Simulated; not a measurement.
# V_N (0) in a 42-atom cell of Si3N4 (P6_3/m), part 2 of 2

Wanted: the geometry of V_N at charge 0 in Si3N4 (P6_3/m), and the states that it brings. We take a cell of 42 host atoms with 1 N taken out.

Plane-wave PAW DFT, PBEsol and HSE06; relaxation and single points of a defect supercell.

So far. Step 4 (Single point): Under PBEsol at one point at (¼, ¼, ¼), the highest filled state is spin up, spread over 7 of 41 atoms, and the lowest empty one, 0.77 eV above it, is spin down, spread over 7 of 41 atoms.

### Step 6. Single point on the relaxed structure, HSE06

Exact exchange opens the gap and lessens the self-interaction that spreads bound carriers; this run is a single point, since a relaxation would cost many times more. This run also reports how far each state near the gap is spread, and the spin density at the nuclei.

The sampling is now the zone centre alone.

Contents of q0_M1.hyb/input.yaml:

```yaml
crystal:
  checkpoint: "../q0_M1.relax.run"
  host: checkpoint
basis:
  ecutwfc: 420
  xc_grid: 2
hamiltonian:
  xc: hse06
  pseudopotentials: { kind: paw, paw: { folder: soft_1 } }
kpoints:
  mp_grid: { grid: [1, 1, 1] }
magnetization:
  spin_polarized: true
  initial_magnetization: 1
  spin_locking: { lock_magnetization: hard }
scf:
  occupations: { method: fixed }
  max_iter: 100
output:
  forces: true
  charged_corrections:
    epsilon: [4.29, 4.29, 4.37]
    static_epsilon: [8.29, 8.29, 8.25]
    defect_position: [0.669991, 0.699607, 0.416667]
  eigenvalues: true
  eigenstates: { localisation: true }
  populations: true
  efg: {}
  write_density: true
  write_potential: true
  volumetric_format: npy
checkpoint:
  read: "../q0_M1.relax.run"
  write: "../q0_M1.hyb.run"
  compress: false
  write_wavefunctions: false
  write_every: 100000
```

Started as:

```bash
$ dft run input.yaml --threads 8 --pin off --max-ram 18841MiB --backend cpu --events-out ev --progress --plain --runs-dir out
```

The job ended after 29 s (8 threads of Arm Neoverse V1, shared host; peak memory 1.1 GiB; 3.2 min of CPU time).

Under HSE06 at the zone centre alone the largest force component on this structure is 0.41 eV/Å, so it isn't at rest in these settings.

Under HSE06 at the zone centre alone, the highest filled state is spin up, spread over 7 of 41 atoms, and the lowest empty one, 1.98 eV above it, is spin down, spread over 6 of 41 atoms.

The largest moments in the atoms' spheres: Si19 0.09, N11 0.04, N21 0.04, N27 0.04, N9 0.04, N38 0.03 μB.

Isotropic hyperfine couplings from the contact spin densities (Fermi contact term with core polarisation, no dipolar part), the largest:

```tsv
atom	isotope	distance from the centre (Å)	contact spin density (e/Å³)	A (MHz)
Si19	29Si	1.81	4.73	-622.4
Si17	29Si	1.66	1.48	-195.1
Si20	29Si	3.32	0.212	-27.9
Si33	29Si	4.44	0.187	-24.7
N9	14N	2.96	0.325	15.6
```

Spin density in the ac plane at fractional y = 0.700, through the centre, with atoms of Si and N within 0.45 Å of it.

Ten even steps from '0' (-0.02 e/Å³) to '9' (0.21 e/Å³), each cell a mean:
```
000000000000011000000
000000000000000000000
000000000000000000000
000000000000011000000
000000000000022100000
000000000000011000000
000000000000134100000
000011100000011000000
000011101000000000000
000001122001232100000
000000142014763100000
000000110037973100000
000000000136641000000
000000000123210001000
000000000011000122100
000000000000002343100
100000000000024442102
100000000000123321014
111100000000001110012
011000000000011000001
000000000000134200000
000000000000124100000
000000000000012100000
000000000000012100000
```
Columns run along a (7.6 Å), rows up along c (8.7 Å). Atoms in or near the plane, at fractional coordinates: Si at (0.61, 0.26), N at (0.35, 0.26), N at (0.98, 0.24), N at (0.68, 0.08), N at (0.32, 0.59), N at (0.95, 0.57), Si at (0.59, 0.92), N at (0.33, 0.92), N at (0.97, 0.91), N at (0.66, 0.75).

### Step 7. Single point

Exact exchange opens the gap and lessens the self-interaction that spreads bound carriers; this run is a single point, since a relaxation would cost many times more.

The sampling is now one point at (¼, ¼, ¼).

q0_M1.hybq/input.yaml, as its differences from q0_M1.hyb/input.yaml of step 6:

```diff
@@ -10,3 +10,3 @@
 kpoints:
-  mp_grid: { grid: [1, 1, 1] }
+  mp_grid: { grid: [1, 1, 1], shift: [0.25, 0.25, 0.25] }
 magnetization:
@@ -25,11 +25,5 @@
   eigenvalues: true
-  eigenstates: { localisation: true }
-  populations: true
-  efg: {}
-  write_density: true
-  write_potential: true
-  volumetric_format: npy
 checkpoint:
   read: "../q0_M1.relax.run"
-  write: "../q0_M1.hyb.run"
+  write: "../q0_M1.hybq.run"
   compress: false
```

The job ended after 59 s (8 threads; peak memory 1.4 GiB).

Under HSE06 at one point at (¼, ¼, ¼) the largest force component on this structure is 0.38 eV/Å, so it isn't at rest in these settings. Filled and empty levels lie 1.94 eV apart, against 0.77 eV under PBEsol at the same k-points.

The largest moments in the atoms' spheres: Si19 0.09, N21 0.05, N9 0.04, N27 0.03, Si17 0.03, N11 0.03 μB.

From the caveats of place-levels on the HSE06 run of this state at one point at (¼, ¼, ¼), each cut to its opening words:

- charge 0 (1 μB): its displacements don't fall off away from the defect: farther atoms stand 0.033 Å off the host's places
- charge 0 (1 μB): flagged: stability check not made

### Step 8. Outcome

```yaml
charge: 0
total_moment: 1.00 μB, locked in the input
energy_gained_in_the_first_finished_relaxation_of_this_state_as_set_up: 1.46 eV, from the randomly displaced start
largest_displacement_from_the_ideal_sites_pbesol: 0.25 Å
atoms_nearest_to_the_centre_pbesol: Si 1.53, Si 1.66, Si 1.81, N 2.61, N 2.71, N 2.72, N 2.75 Å
largest_moment_in_an_atom_s_sphere_pbesol_zone_centre_alone: 0.08 μB on Si19, 1.8 Å from the centre
highest_filled_state_at_the_first_k_point_pbesol_one_point_at: spin up, spread over 7 of 41 atoms
lowest_empty_state_at_the_first_k_point_pbesol_one_point_at: 0.77 eV above it, spin down, spread over 7 of 41 atoms
largest_moment_in_an_atom_s_sphere_pbesol_one_point_at: 0.09 μB on Si19, 1.8 Å from the centre
largest_contact_hyperfine_coupling_pbesol_one_point_at: -667 MHz (29Si, Si19)
largest_moment_in_an_atom_s_sphere_pbesol_2x2x2_shifted_mesh: 0.08 μB on Si19, 1.8 Å from the centre
highest_filled_state_at_the_first_k_point_hse06_zone_centre_alone: spin up, spread over 7 of 41 atoms
lowest_empty_state_at_the_first_k_point_hse06_zone_centre_alone: 1.98 eV above it, spin down, spread over 6 of 41 atoms
largest_moment_in_an_atom_s_sphere_hse06_zone_centre_alone: 0.09 μB on Si19, 1.8 Å from the centre
largest_moment_in_an_atom_s_sphere_hse06_one_point_at: 0.09 μB on Si19, 1.8 Å from the centre
```

In words: At charge 0 the cell relaxes by 1.46 eV from its start (a figure that depends in part on that start) in its first finished relaxation; after the last one (PBEsol) atoms stand up to 0.25 Å from the ideal sites; at the first k-point (PBEsol, one point at (¼, ¼, ¼)) the highest filled state is spread over 7 of 41 atoms and the lowest empty one lies 0.77 eV above it. place-levels (HSE06) holds charge 0 at 1 μB, and puts (+1/0) at 2.40 eV above the valence top, with a gap of 5.75 eV. The energy fell by 1.460 eV from the randomly displaced start; against the sites as typed, Si5 ends farthest off, by 0.25 Å, once the mean shift is taken out. Under PBEsol at the zone centre alone the largest force component on this structure is 0.35 eV/Å, so it isn't at rest in these settings. Under PBEsol at a 2×2×2 shifted mesh the largest force component on this structure is 0.14 eV/Å, so it isn't at rest in these settings. Under HSE06 at the zone centre alone the largest force component on this structure is 0.41 eV/Å, so it isn't at rest in these settings. Limits (PBEsol results): one k-point off the zone centre stands for the whole zone; the images are only 7.6 Å apart; PBEsol makes the gap too small and tends to spread out bound carriers.

[Logs are printed without paths, hosts, clocks, repeated set-up lines and the standing remarks that a program may print on its own settings, such as how far it seeks lower states.]

[Hosts, paths, dates, database ids (printed as entryN), source tags and the programs' standing remarks are cut or masked in the printed files.]

[A defect's name tells the site on which it was built; relaxed atoms can leave that site.]

[For some hosts the program warned that the k-mesh of the response run may be too coarse for force constants and the static dielectric constant; such warnings are not shown here.]
